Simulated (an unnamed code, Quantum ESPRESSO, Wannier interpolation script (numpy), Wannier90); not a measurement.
# InHg: spin Hall conductivity from Wannier functions

How well does InHg turn a charge current into a spin current?

Program: the unnamed code. Level of theory: PBE, plane waves, spinors with spin–orbit coupling; Wannier interpolation. Results are calculated unless marked as measured.

### 1. The starting structure

The structure is trigonal, space group R-3m (No. 166). Conventional cell: a = 3.592 Å, b = 3.592 Å, c = 13.072 Å, α = 90.00°, β = 90.00°, γ = 120.00°. Nearest to In lie 6 Hg at 3.01 Å. Hg has 6 In at 3.01 Å nearest. Farther neighbours are not listed.

The cell is taken from the Crystallography Open Database. 

### 2. The state with spin–orbit coupling

A spin Hall current needs spin–orbit coupling here, so the states are spinors from the start. The run fixes the density and the energy scale for the windows of the Wannier step. A path through the zone is solved too, as a test for the model.

The input, input.yaml:

```yaml
crystal:
  lattice:
    - [1.796, 1.0369210835, 4.3573333333]
    - [-1.796, 1.0369210835, 4.3573333333]
    - [0.0, -2.0738421669, 4.3573333333]
  atoms:
    - { symbol: In, position: [0.5, 0.5, 0.5] }
    - { symbol: Hg, position: [0.0, 0.0, 0.0] }
kpoints:
  mp_grid: { grid: [7, 7, 7] }
  band_path:
    path:
      - [0.0, 0.0, 0.0]
      - [0.5, 0.5, 0.5]
      - [0.7955797149, 0.2044202851, 0.5]
      - [0.5, -0.2044202851, 0.2044202851]
      - [0.5, 0.0, 0.0]
      - [0.0, 0.0, 0.0]
    npoints: 15
scf:
  occupations: { method: fermi_dirac, width: 0.05 }
  n_extra_bands: 13
  max_iter: 120
hamiltonian:
  xc: pbe
  pseudopotentials: { kind: nc_fr }
magnetization:
  noncollinear: true
  spin_orbit: true
basis:
  ecutwfc: 760.0
output:
  write_bands: true
  eigenvalues: true
checkpoint:
  write: ck
```

The run is started by

```
$ dft run input.yaml --threads 2 --pin off --max-ram 6144MiB --backend cpu --events-out ev --progress --plain --runs-dir out
```

Numbers of over 12 decimals in the logs are rounded to 6 here.

The program printed:

```text
Warning: basis.ecutwfc = 760 eV is below the records' recommended 952.398519 eV, and the density's cutoff is lower with it unless basis.ecutrho_ratio is high enough to keep the records' density cutoff: compare with a run at a higher cutoff
scf.n_extra_bands = 13 over 33 filled bands (N_el = 33.0): the run solves 46 bands
Engine: dft, aarch64-unknown-linux-gnu
Pseudopotentials: kind: nc_fr
Pseudopotential: In, nc_fr, valence charge 13, recommended cutoff 952.398519 eV (normal), In.nc_fr.paw (PseudoDojo's, or run here from an input of PseudoDojo's: the run reads no file of this project's for it)
Pseudopotential: Hg, nc_fr, valence charge 20, recommended cutoff 897.975746 eV (normal), Hg.nc_fr.paw (PseudoDojo's, or run here from an input of PseudoDojo's: the run reads no file of this project's for it)
Functional definition: PBE
  parameter kappa = 0.804
  parameter beta = 0.066725
  exchange = pbe_x(kappa = kappa, mu = beta*pi^2/3)
  correlation = pbe_c(beta = beta)
non-collinear run that drives no moment, with spin-orbit: no starting moment large enough to seed its density (crystal.atoms[].spin), no starting occupations that ask for one, no magnetisation constraint and no magnetic field, so the semilocal B_xc is pinned to zero
Crystal: 2 atoms, lattice volume = 48.688 Å³
Basis set: ecut = 760 eV, 2305 PW (Γ)
Bands: 46, of which v1, the nominal top of the filled ones, is band 33 counted from 1 (32 counted from 0)
Symmetry: 12 space group operations + 12 with time reversal
Magnetic group: BNS 166.98 (UNI 1328), of the structure as read, at distance tolerance 3.7e-5 Å
k-points: 44 of 343
Projection manifold: j_resolved (fully-relativistic pseudo-atomic orbitals)
Non-local potential: In, projectors of the file, l = 0: 2, l = 1: 4, l = 2: 4
Non-local potential: Hg, projectors of the file, l = 0: 2, l = 1: 4, l = 2: 4, l = 3: 2
Initial density: superposition of atomic densities (chi_scale 0.1, normalization cell, long waves kept (reshape's long-wave potential 0.00 eV rms))
Initial wavefunctions: pseudopotential atomic-orbital guess
Functional: x = pbe(κ = 0.804, μ = 0.219515), c = pbe(β = 0.066725)
SCF iter   1: F=—  HF=-6348.262189 eV  |F-HF|=—  |Δ(HF+E_count)|=         —  Δρ=4.15e-2  dr2=1.49e0  dr2_m=0.00e0 (ungated)  ethr=3.10e-3  |M|=0.00e0 ∫|m|=0.00e0 μB  |m|>n=0.0e0 m-floor=0.0e0 τ_xc=0.0e0  β_m=0.30  ⟨swp⟩=10.0  Hψ=5893  notcnv=0  defer=54
preconditioner: auto → none  [insulator: Δε(μ)=0.133 eV  Ē_g=15.783 eV  σ=0.050 eV  W_gap=0.57  n_scr=14 (ndim 8)  ℏωp=26.6 eV  f_vac=0.000  D(μ)=0.97/eV (n_scr^D=2)  ε∞_Penn≈3.8]
SCF iter   2: F=—  HF=-6347.824558 eV  |F-HF|=—  |Δ(HF+E_count)|=   4.38e-1  Δρ=1.25e-2  dr2=5.94e-2  dr2_m=0.00e0 (ungated)  ethr=3.10e-3  |M|=0.00e0 ∫|m|=0.00e0 μB  |m|>n=0.0e0 m-floor=0.0e0 τ_xc=0.0e0  β_m=0.33  ⟨swp⟩=3.0  Hψ=1771  notcnv=0  defer=266
preconditioner: auto → Kerker (q_TF=auto, 2.557 Å⁻¹)  [metal: Δε(μ)=0.081 eV  Ē_g=15.997 eV  σ=0.050 eV  W_gap=0.35  n_scr=14 (ndim 8)  ℏωp=26.6 eV  f_vac=0.000  D(μ)=1.29/eV (n_scr^D=8)]
spin=Noncollinear: Kerker preconditioning applied to the charge; magnetization (m_x, m_y, m_z) channels mix plain (no charge-response kernel on spin).
SCF iter   3: F=—  HF=-6347.816038 eV  |F-HF|=—  |Δ(HF+E_count)|=   8.52e-3  Δρ=8.20e-3  dr2=1.77e-2  dr2_m=0.00e0 (ungated)  ethr=1.80e-4  |M|=0.00e0 ∫|m|=0.00e0 μB  |m|>n=0.0e0 m-floor=0.0e0 τ_xc=0.0e0  β_m=0.66  ⟨swp⟩=3.0  Hψ=1856  notcnv=0  defer=264
SCF iter   4: F=—  HF=-6347.816199 eV  |F-HF|=—  |Δ(HF+E_count)|=   1.61e-4  Δρ=1.79e-3  dr2=1.45e-3  dr2_m=0.00e0 (ungated)  ethr=5.38e-5  |M|=0.00e0 ∫|m|=0.00e0 μB  |m|>n=0.0e0 m-floor=0.0e0 τ_xc=0.0e0  β_m=0.73  ⟨swp⟩=3.0  Hψ=1726  notcnv=0  defer=264
SCF iter   5: F=—  HF=-6347.816084 eV  |F-HF|=—  |Δ(HF+E_count)|=   1.15e-4  Δρ=3.72e-4  dr2=4.55e-5  dr2_m=0.00e0 (ungated)  ethr=4.40e-6  |M|=0.00e0 ∫|m|=0.00e0 μB  |m|>n=0.0e0 m-floor=0.0e0 τ_xc=0.0e0  β_m=0.82  ⟨swp⟩=2.9  Hψ=1649  notcnv=0  defer=264
SCF iter   6: F=—  HF=-6347.815928 eV  |F-HF|=—  |Δ(HF+E_count)|=   1.56e-4  Δρ=9.67e-5  dr2=2.78e-6  dr2_m=0.00e0 (ungated)  ethr=1.38e-7  |M|=0.00e0 ∫|m|=0.00e0 μB  |m|>n=0.0e0 m-floor=0.0e0 τ_xc=0.0e0  β_m=0.91  ⟨swp⟩=3.5  Hψ=1905  notcnv=0  defer=264
SCF iter   7: F=—  HF=-6347.815928 eV  |F-HF|=—  |Δ(HF+E_count)|=   8.28e-7  Δρ=1.95e-5  dr2=2.33e-7  dr2_m=0.00e0 (ungated)  ethr=8.42e-9  |M|=0.00e0 ∫|m|=0.00e0 μB  |m|>n=0.0e0 m-floor=0.0e0 τ_xc=0.0e0  β_m=0.95  ⟨swp⟩=2.6  Hψ=1701  notcnv=0  defer=264
SCF iter   8: F=-6347.815929 eV  HF=-6347.815929 eV  |F-HF|=5.70e-9  |Δ(HF+E_count)|=   7.44e-8  Δρ=8.36e-6  dr2=1.59e-8  dr2_m=0.00e0 (ungated)  ethr=3.03e-10  |M|=0.00e0 ∫|m|=0.00e0 μB  |m|>n=0.0e0 m-floor=0.0e0 τ_xc=0.0e0  ⟨swp⟩=15.6  Hψ=6033  notcnv=0
SCF 1 converged in 8 iterations: F = -6347.815929 eV  dr2 = 1.59e-8
NSCF: frozen V_eff on 76 k-points
SCF converged after 8 iterations
Magnetization: |M| = 0.0000 μB,  M = (+0.0000, +0.0000, +0.0000) μB
Absolute magnetization: 0.0000 μB (∫|m|)
  site 0: m = (+0.0000, +0.0000, +0.0000) μB, |m| = 0.0000 μB  (R = 1.24 Å)
  site 1: m = (+0.0000, +0.0000, +0.0000) μB, |m| = 0.0000 μB  (R = 1.24 Å)
Free energy (F): -6347.815929 eV
Harris-Foulkes:  -6347.815929 eV  (|F-HF|=5.70e-9)
Internal energy: -6347.805199 eV  (E = F + TS)
E sigma→0 (E₀):  -6347.810564 eV
Entropy (-TS):   -0.010730 eV (-5.365 meV/atom)
Fermi energy:    13.179223 eV
--- Per-component energies (eV) ---
  E_band       = -427.447137
  E_kinetic    = 2433.473591
  E_local      = -4788.072203  (includes V_loc(G=0)·N_el)
  E_nonlocal   = -240.505590
  E_hartree    = 1517.068475
  E_xc         = -1298.122826
  E_vxc        = -866.477673  (∫ρ·V_xc dr)
  E_ewald      = -3971.646645
  E_smearing   = -0.010730  (= −TS)
  E_closure    = -0.000000  (closes the sum)
  Σ components = -6347.815929   (vs F -6347.815929, Δ=0.00e0)
--- Band table (eV; the first three rows and the last of 44) ---
  k-point 0: bands = [... 29 lower, 6.7672, 12.0330, 12.0330, 13.7271, 13.7271, 19.0220, 19.0220, 19.8312, ... 9 higher]
  k-point 1: bands = [... 29 lower, 6.6981, 12.1308, 12.1308, 14.2364, 14.2364, 17.2393, 17.2393, 19.1296, ... 9 higher]
  k-point 2: bands = [... 29 lower, 6.7966, 11.8579, 11.8579, 14.2513, 14.2513, 16.1196, 16.1196, 18.3114, ... 9 higher]
  k-point 43: bands = [... 29 lower, 6.7184, 7.0271, 7.0271, 17.0283, 17.0283, 18.7934, 18.7934, 20.2690, ... 9 higher]
```

Wall time 41 s (2 threads of Arm Neoverse V1, shared host); peak memory 0.62 GiB; 81 s of CPU time.

This step gave:

| Property | Result |
| --- | --- |
| Fermi energy | 13.18 eV |

The run, held to time reversal, converged; its Fermi energy lies at 13.18 eV on this program's zero.

The cutoff lies under the one recommended for these potentials, to save time; total energies need not be converged at it.

### 3. Overlaps and projections

The dense sums are done on a tight-binding model made from this coarse mesh. The frozen window covers the Fermi energy, where the model has to be best; the outer window reaches high to give the trial orbitals states to project on.

Trial orbitals: In 5s, In 5p, Hg 6s, Hg 6p and Hg 5d (26 spinor functions). The windows are counted from the Fermi energy of the run before: outer to 29.6 eV above it, frozen to 3.0 eV.

input.yaml, the sections that differ from step 2:

```yaml
kpoints:
  mp_grid: { grid: [7, 7, 7] }
checkpoint:
  read: ck
  post_process_only: true
output:
  wannier:
    kmesh: [5, 5, 5]
    projections:
      - { species: In, l: s, shell: 5 }
      - { species: In, l: p, shell: 5 }
      - { species: Hg, l: s, shell: 6 }
      - { species: Hg, l: p, shell: 6 }
      - { species: Hg, l: d, shell: 5 }
    seedname: w
    disentanglement: { window: [3.24, 42.8], frozen_window: [3.24, 16.18] }
# crystal, scf, hamiltonian, magnetization, basis: as in step 2
```

The program printed:

```text
[...]
Hg: the file doesn't list 6p, so it is added from the neutral free atom
[...]
Crystal: 2 atoms, lattice volume = 48.688 Å³
Basis set: ecut = 760 eV, 2305 PW (Γ)
Bands: 46, of which v1, the nominal top of the filled ones, is band 33 counted from 1 (32 counted from 0)
Symmetry: 12 space group operations + 12 with time reversal
[...]
k-points: 44 of 343
Projection manifold: j_resolved (fully-relativistic pseudo-atomic orbitals)
[...]
Stability of the state it starts from, as read at its close in the noncollinear treatment: not read negative (Ritz values of 1 − χ₀K, real part plus size of imaginary part, from 0.99 to 1.1, by its mixing steps under the symmetry group of the SCF that read it)
[...]
NSCF: frozen V_eff on 44 k-points
SCF 1: post-processed at a frozen density
[...]
WARN: eigensolver did not converge (k=0): 4 band(s) unlocked after 20 sweeps at ethr=3.85e-12 eV (storage-precision floor; scheduled 1.00e-12 eV) (lowest unlocked band 42, counted from 0; max residual 6.01e-4 eV among the unlocked bands, 6.01e-4 eV over every band; other slots of this pass that fall short are told together in one closing line; warning suppressed until the next SCF loop or pass starts)
WARN: eigensolver did not converge in 3 slots of this pass, the one above among them; of largest residual over every band (k=0): 4 band(s) unlocked (lowest unlocked band 42, counted from 0; max residual 6.01e-4 eV among the unlocked bands, 6.01e-4 eV over every band); of lowest unlocked band (k=0): band 42
the Wannier pass solved 21 of the 125 points of its mesh, and has the states at the others by symmetry: states obtained by the crystal's operations at points that were solved too leave a residual of 7.36e-13 eV (read by the count's bands and the next), within 5.56e-6 eV
[...]
post-processed at a frozen density (a non-self-consistent diagonalisation pass)
Frozen density: held to its close (this run's Kohn–Sham map moves it by 0.994 times the closing residual that it is held to, a close tighter than 2.5e-8 e/Å³ being held as that figure; up to 4 times is held)
Magnetization: |M| = 0.0000 μB,  M = (+0.0000, +0.0000, +0.0000) μB
Absolute magnetization: 0.0000 μB (∫|m|)
  site 0: m = (+0.0000, +0.0000, +0.0000) μB, |m| = 0.0000 μB  (R = 1.24 Å)
  site 1: m = (+0.0000, +0.0000, +0.0000) μB, |m| = 0.0000 μB  (R = 1.24 Å)
Free energy (F): -6347.815929 eV
[...]
Internal energy: -6347.805199 eV  (E = F + TS)
E sigma→0 (E₀):  -6347.810564 eV
Entropy (-TS):   -0.010730 eV (-5.365 meV/atom)
Fermi energy:    13.179223 eV
[...]
--- Band table (eV; the first three rows and the last of 44) ---
  k-point 0: bands = [... 29 lower, 6.7672, 12.0330, 12.0330, 13.7271, 13.7271, 19.0220, 19.0220, 19.8312, ... 9 higher]
  k-point 1: bands = [... 29 lower, 6.6981, 12.1308, 12.1308, 14.2364, 14.2364, 17.2393, 17.2393, 19.1296, ... 9 higher]
  k-point 2: bands = [... 29 lower, 6.7966, 11.8579, 11.8579, 14.2513, 14.2513, 16.1196, 16.1196, 18.3114, ... 9 higher]
  k-point 43: bands = [... 29 lower, 6.7184, 7.0271, 7.0271, 17.0283, 17.0283, 18.7934, 18.7934, 20.2690, ... 9 higher]
```

Elapsed: 2 min, on 2 threads; peak memory 1.3 GiB.

The run warns that some states missed the solver's threshold; the test on the path below shows whether that reached the model.

The run wrote the overlaps, projections and energies for the next step.

### 4. Berry-phase sums

Now the model is summed over the zone. Several meshes show the convergence; the finer ones use the symmetry of the state to skip equivalent points.

A script picks the subspace from the projections, lowers the spread by a short descent, and takes spin and orbital operators from the orthonormalised projections. Pairs of states closer than 0.02 eV are damped in the spin and orbital sums (the key broadening serves the optics alone). Meshes are rounded to multiples of the Wannier mesh, and the results are averaged over the point group, which imposes its zeros and equalities. The tops of the windows are set anew from the energies on the Wannier mesh. 

The input, berry.in:

```
seed = w
model = projections
fermi_energy = 13.17922
temperature = 300
threads = 2
electrons = 15
meshes = 20 20 20  45 45 45  70 70 70
reduce_mesh = true
outer_window = 3.24 41.77
frozen_window = 3.24 16.18
subspace_iterations = 15
spread_steps = 150
start = atomic
broadening = 0.2
bands_file = bands.tsv
path = 0 0 0  0.5 0.5 0.5  0.79557971 0.20442029 0.5  0.5 -0.20442029 0.20442029  0.5 0 0  0 0 0
check_window = 1.5
```

The run is started by

```
$ python berry.py berry.in
```

The program printed:

```text
Wannier interpolation of Berry-phase quantities

 bands 84, functions 26, k-points 125 (5 5 5), neighbours 8
 states in the outer window: 54 to 64; frozen: 14 to 20
 subspace: Omega_I = 26.9108 A^2 after 15 iterations; least singular value of the projections 1.82e-01; spread descent 45 steps; share on the trial orbitals 0.9863
 total spread 42.7971 A^2
   n      centre (A)                     spread (A^2)
   1    0.0000    0.0000    6.5360     1.8160
   2    0.0000    0.0000    6.5360     1.8160
   3    0.0000    0.0000    6.5360     2.0255
   4    0.0000    0.0000    6.5360     2.0255
   5    0.0000    0.0000    6.5360     2.3873
   6    0.0000    0.0000    6.5360     2.3873
[...]
sums are averaged over 24 operations of the point group (12 with time reversal)
 Fermi level of the model for 15 electrons at 300 K: 12.9966 eV (-183 meV from the typed one)

 bands on the path within 1.5 eV of the Fermi level: miss against the run's own, r.m.s. 101.1 meV, largest 236 meV (270 levels)
 model ready after 14 s

 anomalous Hall conductivity at the Fermi level (S/cm)
   mesh            T = 0: yz          zx          xy    |  T: yz          zx          xy       seconds   points summed
   20   20   20          0.0         0.0         0.0  |         0.0         0.0         0.0       5.3      8000
   45   45   45          0.0         0.0         0.0  |         0.0         0.0         0.0       7.0     10625
   70   70   70          0.0         0.0         0.0  |         0.0         0.0         0.0      23.7     36000
 mesh 20 20 20: spin Hall z:xy x:yz y:zx     178.9     258.2     215.1; orbital     642.7    -265.5     933.9; Nernst   0.000   0.000   0.000
 mesh 45 45 45: spin Hall z:xy x:yz y:zx     157.1     242.3     202.9; orbital     623.9    -242.5     947.0; Nernst   0.000   0.000   0.000
 mesh 70 70 70: spin Hall z:xy x:yz y:zx     165.8     247.8     207.0; orbital     611.7    -288.9     935.5; Nernst   0.000   0.000   0.000
 largest part removed by the averaging on the shifted mesh 20 20 20 (noise of model and mesh): ahc 0, shc 59, ohc 101

 at the Fermi level, T = 300 K: states below 15.002, density of states 0.844 /eV a cell
[...]
plasma energies xx yy zz (eV):    9.201    9.201    9.159
[...]
spin Hall conductivity ((hbar/e) S/cm); rows current, columns field
   x        19.2        0.0        0.0
             0.0      -19.2      247.8
             0.0     -207.0        0.0
   y         0.0      -19.2     -247.8
           -19.2        0.0        0.0
           207.0        0.0        0.0
   z         0.0      165.8        0.0
          -165.8        0.0        0.0
             0.0        0.0        0.0
 orbital (atom-centred) Hall conductivity ((hbar/e) S/cm); rows current, columns field
   x        13.0        0.0        0.0
             0.0      -13.0     -288.9
             0.0     -935.5        0.0
   y         0.0      -13.0      288.9
           -13.0        0.0        0.0
           935.5        0.0        0.0
   z         0.0      611.7        0.0
          -611.7        0.0        0.0
             0.0        0.0        0.0
[...]
done after 50 s
```

It took 50 s on 2 threads; peak memory 0.57 GiB; 90 s of CPU time.

The model misses the run's bands near the Fermi energy by more than 50 meV r.m.s. or 400 meV, so its sums are not taken as properties.

This step gave:

* least singular value of the projections: 0.1817
* miss along the path near the Fermi energy, r.m.s.: 0.1011 eV
* miss along the path near the Fermi energy, largest: 0.2362 eV

### 5. Summary of results

```yaml
hall_conductivities: none obtained
```

In words: No Hall value is taken from this chain: the model missed its limits, as told above.

[Logs and program files are shortened in this print: banners, set-up blocks, solver, clock and traceback lines can be left out without a mark of their own.]

[Logs are printed without paths, hosts, clocks, repeated set-up lines and the standing remarks that a program may print on its own settings, such as how far it seeks lower states.]

[Hosts, paths, dates, database ids (printed as entryN), source tags and the programs' standing remarks are cut or masked in the printed files.]

[Where a cell is said to come from a database of computed structures, the database is the Materials Project.]

[Lattice constants of own cells that a recipe calls measured were typed without a cited source.]

[This study's Quantum ESPRESSO runs used version 7.5.]
